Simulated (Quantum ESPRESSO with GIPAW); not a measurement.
**Solid-state NMR of BaTiO3 by GIPAW**

Wanted: NMR shieldings for each site of BaTiO3.

Method: DFT, PBEsol, plane-wave PAW (pslibrary 1.0.0 recipes), scalar-relativistic, GIPAW; a patched development version of the program, in Quantum ESPRESSO with GIPAW 8.0dev (patched build).

**1. The structure**

The structure is trigonal, space group R3m (No. 160). Conventional cell: a = 5.655 Å, b = 5.655 Å, c = 6.955 Å, α = 90.00°, β = 90.00°, γ = 120.00°. Ba has 12 O at 2.77 to 2.91 Å nearest. Ti has 6 O at 1.88 to 2.13 Å nearest. Nearest to O lie 2 Ti at 1.88 to 2.13 Å and 4 Ba at 2.77 to 2.91 Å. Farther neighbours and most contacts between anions are not listed.

Structure file:

```cif
data_structure
_symmetry_space_group_name_H-M 'R3m:H'
_symmetry_Int_Tables_number 160
_cell_length_a 5.6547
_cell_length_b 5.6547
_cell_length_c 6.9552
_cell_angle_alpha 90.000
_cell_angle_beta 90.000
_cell_angle_gamma 120.000
_cell_volume 192.60
loop_
_atom_site_label
_atom_site_type_symbol
_atom_site_symmetry_multiplicity
_atom_site_Wyckoff_symbol
_atom_site_fract_x
_atom_site_fract_y
_atom_site_fract_z
_atom_site_occupancy
Ba1 Ba 3 a 0.33333 0.66667 0.66405 1
Ti1 Ti 3 a 0.33333 0.66667 0.15254 1
O1 O 9 b 0.49768 0.50232 0.01198 1
```

The cell is an entry of the Crystallography Open Database; it need not be the form that is stable at ambient conditions.

This structure had its atoms relaxed beforehand (DFT, PBEsol, plane-wave PAW (pslibrary 1.0.0 recipes), Quantum ESPRESSO with GIPAW), starting from the database entry, since shieldings follow bond lengths closely.

**2. The SCF step**

The shielding is a linear response of the occupied states, which this run provides. It is converged far beyond what an energy needs, since the response uses the wavefunctions themselves. No empty states are asked for: the response is solved without them. The mesh has a spacing of 0.23 Å⁻¹ at most. The PAW files were made with ld1.x from the pslibrary 1.0.0 recipes, with GIPAW reconstruction switched on.

File scf.in:

```
&control
  calculation = 'scf'
  prefix = 'x'
  outdir = './tmp/'
  pseudo_dir = './'
/
&system
  ibrav = 0
  nat = 5
  ntyp = 3
  ecutwfc = 60
  ecutrho = 580
  nbnd = 20
/
&electrons
  conv_thr = 1.0d-10
  mixing_beta = 0.7
  electron_maxstep = 100
/
ATOMIC_SPECIES
  Ba 137.327 Ba.pbesol-spn-kjpaw_psl.1.0.0-gipaw.UPF
  Ti 47.867 Ti.pbesol-spn-kjpaw_psl.1.0.0-gipaw.UPF
  O 15.999 O.pbesol-n-kjpaw_psl.1.0.0-gipaw.UPF
CELL_PARAMETERS angstrom
  2.82736661 1.63238087 2.31839349
  -2.82736661 1.63238087 2.31839349
  0.00000000 -3.26476174 2.31839349
ATOMIC_POSITIONS crystal
  Ba -0.00261685 -0.00261685 -0.00261685
  Ti 0.48587057 0.48587057 0.48587057
  O 0.50965712 0.01663203 0.50965712
  O 0.01663203 0.50965712 0.50965712
  O 0.50965712 0.50965712 0.01663203
K_POINTS automatic
  7 7 7 0 0 0
```

Launch:

```bash
mpirun -np 4 pw.x -nk 4 -in scf.in > scf.out
```

Output:

```text
[...]
as large as its charge; the limit is 4.5
     Functions over the limit replaced by smooth ones with the moment of the charge, as mend_augmentation asks: 4
     This moves results (see INPUT_PW). Waves and levels in the save fit builds from 8.0dev_s219 on
     using ibrav=0 with symmetry is DISCOURAGED, use correct ibrav instead

     bravais-lattice index     =            0
     lattice parameter (alat)  =       7.5668  a.u.
     unit-cell volume          =     433.2501 (a.u.)^3
     number of atoms/cell      =            5
     number of atomic types    =            3
     number of electrons       =        40.00
     number of Kohn-Sham states=           20
     kinetic-energy cutoff     =      60.0000  Ry
     charge density cutoff     =     580.0000  Ry
     scf convergence threshold =      1.0E-10
     mixing beta               =       0.7000
     number of iterations used =            8  plain     mixing
     Exchange-correlation= SLA-PW-PSX-PSC
                           (   1   4  10   8   0   0   0)
[...]
Ba               10.00   137.32700     Ba( 1.00)
     Ti               12.00    47.86700     Ti( 1.00)
     O                 6.00    15.99900     O ( 1.00)

      6 Sym. Ops. (no inversion) found
[...]
number of k points=    44
[...]
Dense  grid:   101955 G-vectors     FFT dimensions: (  60,  60,  60)

     Smooth grid:    27225 G-vectors     FFT dimensions: (  40,  40,  40)

     Check: negative core charge=   -0.000002

     Initial potential from superposition of free atoms

     starting charge      39.9830, renormalised to      40.0000
     Starting wfcs are   27 randomized atomic wfcs

     Self-consistent Calculation

     iteration #  1     ecut=    60.00 Ry     beta= 0.70
     Davidson diagonalization with overlap
     ethr =  1.00E-02,  avg # of iterations =  1.0

     total energy              =    -734.23080879 Ry
     estimated scf accuracy    <       2.22524684 Ry

     iteration #  2     ecut=    60.00 Ry     beta= 0.70
     Davidson diagonalization with overlap
     c_bands:  1 eigenvalues not converged
     c_bands:  1 eigenvalues not converged
     ethr =  5.56E-03,  avg # of iterations = 14.1

     total energy              =    -732.52957502 Ry
     estimated scf accuracy    <      21.72817843 Ry

     iteration #  3     ecut=    60.00 Ry     beta= 0.70
     Davidson diagonalization with overlap
     ethr =  5.56E-03,  avg # of iterations =  9.5

     total energy              =    -735.51431370 Ry
     estimated scf accuracy    <       0.55876850 Ry

[...]
c_bands:  4 eigenvalues not converged
[...]
c_bands: 29 eigenvalues not converged on the other pools
[...]
c_bands: 24 eigenvalues not converged on the other pools
[...]
c_bands:  2 eigenvalues not converged
     c_bands:  3 eigenvalues not converged
     c_bands: 12 eigenvalues not converged on the other pools
[...]
total energy              =    -735.72167991 Ry
[...]
iteration # 40     ecut=    60.00 Ry     beta= 0.70
     Davidson diagonalization with overlap
     ethr =  1.02E-11,  avg # of iterations =  4.7

     total energy              =    -735.72167991 Ry
     estimated scf accuracy    <          8.5E-10 Ry

     iteration # 41     ecut=    60.00 Ry     beta= 0.70
     Davidson diagonalization with overlap
     ethr =  2.12E-12,  avg # of iterations =  7.1

     End of self-consistent calculation
     [one-electron energies left out]

!    total energy              =    -735.72167991 Ry
     total all-electron energy =    -18421.414864 Ry
     estimated scf accuracy    <          7.6E-12 Ry

     The total energy is the sum of the following terms:
     one-electron contribution =     -68.91309238 Ry
     hartree contribution      =      60.35580718 Ry
     xc contribution           =     -60.84363647 Ry
     ewald contribution        =    -206.60801423 Ry
     one-center paw contrib.   =    -459.71274400 Ry

     convergence has been achieved in  41 iterations
[...]
JOB DONE.
```

It took 2 min on 4 MPI ranks of Arm Neoverse V1, shared host; peak memory 0.83 GiB; 7.9 min of CPU time.

It converged in 41 cycles to an estimated accuracy of 8e-12 Ry, on 44 irreducible k-points.

**3. GIPAW: job nmr**

The job finds the current that a weak uniform field induces (applied as a long wave, q_gipaw) and the field that this current makes at each nucleus. On atoms with p or d valence electrons much of the paramagnetic part arises close to the nucleus, where the PAW partial waves rebuild the true states. pawproj makes the reconstruction use the PAW data sets' own projectors.

File nmr.in:

```
&inputgipaw
  job = 'nmr'
  prefix = 'x'
  tmp_dir = './tmp/'
  restart_mode = 'from_scratch'
  verbosity = 'low'
  q_gipaw = 0.01
  spline_ps = .true.
  conv_threshold = 1.0d-11
  use_nmr_macroscopic_shape = .false.
  pawproj(1) = .true.
  pawproj(2) = .true.
  pawproj(3) = .true.
/
```

Launch:

```bash
mpirun -np 4 gipaw.x -in nmr.in > nmr.out
```

Output:

```text
[banner, memory and clock lines left out]
[a note of our patched build left out]

     Parallelizing q-star over 1 images

     IMPORTANT: XC functional enforced from input :
     Exchange-correlation= PBESOL
                           (   1   4  10   8   0   0   0)
     Any further DFT definition will be discarded
     Please, verify this is what you really want

     In Ba.pbesol-spn-kjpaw_psl.1.0.0-gipaw.UPF the largest augmentation function (projectors 4 and 5, L = 2) is 20.3 times
     as large as its charge; the limit is 4.5
     Functions over the limit replaced by smooth ones with the moment of the charge, as in the saved run: 4

     Check: negative core charge=   -0.000002
[...]
projs nearly linearly dependent: l=0  n1,n2= 1, 2  s=  0.99040722
[...]
WARNING: some symmetry operations do not permute x, y and z, so the susceptibility and the shape term are
     wrong: all shieldings move alike (in wurtzite BN nosym gave 13 and 6 ppm more at 3 and 6 points an axis).
     Run pw.x with nosym, and raise the mesh until the susceptibility stays

     alpha_pv=    111.9025 eV

     spline_ps is .false., expect some extrapolation errors

     q-space interpolation up to    72.00 Rydberg

     GIPAW job: nmr
     NMR macroscopic correction: no
[...]
Computing the magnetic susceptibility     isolve=0    ethr=  0.1000E-10
     Starting from scratch
     k-point #    1 of    44      pool #  1    cpu time:       1.9
[...]
End of magnetic susceptibility calculation

     f-sum rule (1st term):
           -40.6072          0.0000          0.0000
             0.0000        -40.6072          0.0000
             0.0000          0.0000        -40.6337

     f-sum rule (2nd term):
            -1.0601         -0.0000          0.0000
             0.0000         -1.0601         -0.0000
             0.0000          0.0000         -1.0336

     f-sum rule (should be   -41.6661):
           -41.6673          0.0000          0.0000
             0.0000        -41.6673          0.0000
             0.0000          0.0000        -41.6673

[... susceptibilities left out ...]
     Contributions to the NMR chemical shifts: -------------------------------

     Macroscopic shape contribution in ppm:                    0.00
             0.0000          0.0000          0.0000
             0.0000          0.0000          0.0000
             0.0000          0.0000          0.0000

     Core contribution in ppm:

     Atom  1  Ba  pos: ( -0.000000 -0.000000 -0.004545)  core sigma:        6128.20
     Atom  2  Ti  pos: ( -0.000000  0.000000  0.843943)  core sigma:        1408.31
     Atom  3  O   pos: (  0.348125 -0.200990  0.599803)  core sigma:         270.50
     Atom  4  O   pos: ( -0.348125 -0.200990  0.599803)  core sigma:         270.50
     Atom  5  O   pos: ( -0.000000  0.401980  0.599803)  core sigma:         270.50

     Bare contribution in ppm:

     Atom  1  Ba  pos: ( -0.000000 -0.000000 -0.004545)  bare sigma:          96.90
[...]
Atom  2  Ti  pos: ( -0.000000  0.000000  0.843943)  bare sigma:        -262.42
[...]
Atom  3  O   pos: (  0.348125 -0.200990  0.599803)  bare sigma:        -105.19
[...]
Atom  4  O   pos: ( -0.348125 -0.200990  0.599803)  bare sigma:        -105.19
[...]
Atom  5  O   pos: ( -0.000000  0.401980  0.599803)  bare sigma:        -105.19
[...]
Diamagnetic contribution in ppm:

     Atom  1  Ba  pos: ( -0.000000 -0.000000 -0.004545)  dia sigma:         -38.47
[...]
Atom  2  Ti  pos: ( -0.000000  0.000000  0.843943)  dia sigma:          14.01
[...]
Atom  3  O   pos: (  0.348125 -0.200990  0.599803)  dia sigma:          17.34
[...]
Atom  4  O   pos: ( -0.348125 -0.200990  0.599803)  dia sigma:          17.34
[...]
Atom  5  O   pos: ( -0.000000  0.401980  0.599803)  dia sigma:          17.34
[...]
Paramagnetic contribution in ppm:

     Atom  1  Ba  pos: ( -0.000000 -0.000000 -0.004545)  para sigma:       -3821.35
[...]
Atom  2  Ti  pos: ( -0.000000  0.000000  0.843943)  para sigma:        -707.20
[...]
Atom  3  O   pos: (  0.348125 -0.200990  0.599803)  para sigma:        -274.22
[...]
Atom  4  O   pos: ( -0.348125 -0.200990  0.599803)  para sigma:        -274.22
[...]
Atom  5  O   pos: ( -0.000000  0.401980  0.599803)  para sigma:        -274.22
[...]
Paramagnetic US occ-occ contribution in ppm:

     Atom  1  Ba  pos: ( -0.000000 -0.000000 -0.004545)  para_oo sigma:          -5.66
[...]
Atom  2  Ti  pos: ( -0.000000  0.000000  0.843943)  para_oo sigma:          -6.93
[...]
Atom  3  O   pos: (  0.348125 -0.200990  0.599803)  para_oo sigma:           2.39
[...]
Atom  4  O   pos: ( -0.348125 -0.200990  0.599803)  para_oo sigma:           2.39
[...]
Atom  5  O   pos: ( -0.000000  0.401980  0.599803)  para_oo sigma:           2.39
[...]
Paramagnetic US L_R Q_R contribution in ppm:

     Atom  1  Ba  pos: ( -0.000000 -0.000000 -0.004545)  para_lq sigma:        2422.23
[...]
Atom  2  Ti  pos: ( -0.000000  0.000000  0.843943)  para_lq sigma:        -797.11
[...]
Atom  3  O   pos: (  0.348125 -0.200990  0.599803)  para_lq sigma:        -249.61
[...]
Atom  4  O   pos: ( -0.348125 -0.200990  0.599803)  para_lq sigma:        -249.61
[...]
Atom  5  O   pos: ( -0.000000  0.401980  0.599803)  para_lq sigma:        -249.61
[...]
Total NMR chemical shifts in ppm: ---------------------------------------
     (adopting the Simpson convention for anisotropy and asymmetry)-----------

     Atom  1  Ba  pos: ( -0.000000 -0.000000 -0.004545)  Total sigma:        4781.85
          4767.7596         -0.0000         -0.0000
             0.0000       4767.7595         -0.0000
            -0.0000         -0.0000       4810.0401

     Ba      1    anisotropy:     42.28    eta:    0.0000
[...]
Atom  2  Ti  pos: ( -0.000000  0.000000  0.843943)  Total sigma:        -351.35
          -327.5962         -0.0000         -0.0000
             0.0000       -327.5962         -0.0000
            -0.0000         -0.0000       -398.8502

     Ti      2    anisotropy:    -71.25    eta:    0.0000
[...]
Atom  3  O   pos: (  0.348125 -0.200990  0.599803)  Total sigma:        -338.78
          -244.4982       -151.6795       -180.6294
          -151.6795       -419.6426        104.2865
          -184.9152        106.7608       -352.2108

     O       3    anisotropy:    475.13    eta:    0.0635
[...]
Atom  4  O   pos: ( -0.348125 -0.200990  0.599803)  Total sigma:        -338.78
[... its tensor is left out ...]
     Atom  5  O   pos: ( -0.000000  0.401980  0.599803)  Total sigma:        -338.78
[... its tensor is left out ...]
```

The job ended after 11 min (4 MPI ranks; peak memory 0.56 GiB; 42 min of CPU time).

The f-sum rule is met to 0.0012 of 41.7 (0.003 %). Converged shieldings require that this miss be small, but a small miss does not prove them. gipaw.x warns that with these symmetry operations the susceptibility and the shape term are unreliable; the other terms are not touched. This build smooths some augmentation functions of the files as it reads them, which, it says, moves results; by how much was not measured here.

From the symmetric part of each tensor, with principal values σ11 ≤ σ22 ≤ σ33: σ_iso is their mean, the span is σ33 − σ11 and the skew 3(σ_iso − σ22)/span. (gipaw.x prints an anisotropy in another convention.)

| site | atom no. | atoms in cell | σ_iso (ppm) | span (ppm) | skew |
| --- | --- | --- | --- | --- | --- |
| Ba | 1 | 1 | 4782 | 42 | 1.00 |
| Ti | 2 | 1 | -351 | 71 | -1.00 |
| O | 3 | 3 | -338.8 | 485.2 | 0.92 |

The macroscopic shape term is switched off. For a spherical sample the valence susceptibility of this run would add about 4 ppm to every site, a rough estimate, since the susceptibility converges slowly and lacks part of the PAW terms, above all in hexagonal and trigonal cells. Differences within the crystal don't depend on it, but shieldings of different compounds can't be compared to better than a few ppm without it.

An axis of order three or more runs through Ba and Ti, so two principal values coincide and the skew is ±1. In this run the largest span is that of O (site symmetry m), with principal values -507.2, -487.1 and -22.0 ppm.

How the isotropic values are made up (ppm). The core part is that of the free atom's core; bare is the current of the smooth valence states; the last two are what the PAW spheres add to the diamagnetic and the paramagnetic current:

| site | core | bare | reconstruction, dia | reconstruction, para |
| --- | --- | --- | --- | --- |
| Ba | 6128.2 | 96.9 | -38.5 | -1404.8 |
| Ti | 1408.3 | -262.4 | 14.0 | -1511.2 |
| O | 270.5 | -105.2 | 17.3 | -521.4 |

17O, 47Ti and 137Ba also have a quadrupolar coupling here. It is not given: on PAW files the efg job of this gipaw.x leaves out the augmentation charge of neighbouring atoms and can miss by tens of per cent.

**4. From shieldings to shifts**

Covalently bonded atoms count as neighbours within 1.18 times the sum of their radii. Otherwise a cation's neighbours lie within 1.2 times its shortest bond (1.3 for large cations, each anion's radius taken off where they differ), and an anion's are the cations that count it.

| site | atom no. | atoms in cell | surroundings | bonds (Å) | σ_iso (ppm) |
| --- | --- | --- | --- | --- | --- |
| Ba | 1 | 1 | BaO12 | 2.77 to 2.91 | 4782 |
| Ti | 2 | 1 | TiO6 | 1.88 to 2.13 | -351 |
| O | 3 | 3 | bound to Ti2Ba4 | 1.88 to 2.91 | -338.8 |

**5. Outcome**

```yaml
17o_shielding_without_shape_term: -338.8 ppm
47ti_shielding_without_shape_term: -351 ppm
137ba_shielding_without_shape_term: 4782 ppm
```

17O has one site (bound to Ti2Ba4), with isotropic shielding -338.8 ppm (shape term left out). A shift needs a reference, δ = σ_ref − σ, fixed on measured compounds; for 17O of this kind at this level too few were at hand, or they scattered too widely about a line, so none is given. No sound run at another cutoff or mesh is at hand, so convergence rests on the f-sum rule and on experience with these files. Spin-orbit coupling is missing, which matters for Ba. The scalar-relativistic files are used with non-relativistic response operators, which weighs most on the heavy atoms' own shieldings. This build of gipaw.x prints that it is not audited and that its numbers are no references by themselves. It also reports spline_ps as false although the input sets it; why was not traced. pw.x warned of eigenvalues not converged in some cycles of 4 ground-state runs, which then met the threshold.

[Banner, clock, file and message-heading lines were taken out of the pw.x and gipaw.x logs.]

[Logs are printed without paths, hosts, clocks, repeated set-up lines and the standing remarks that a program may print on its own settings, such as how far it seeks lower states.]

[Hosts, paths, dates, database ids (printed as entryN), source tags and the programs' standing remarks are cut or masked in the printed files.]

[Where no reference line passes its bar on scatter, no shift is given, so a measured shift of this compound may stand uncompared.]
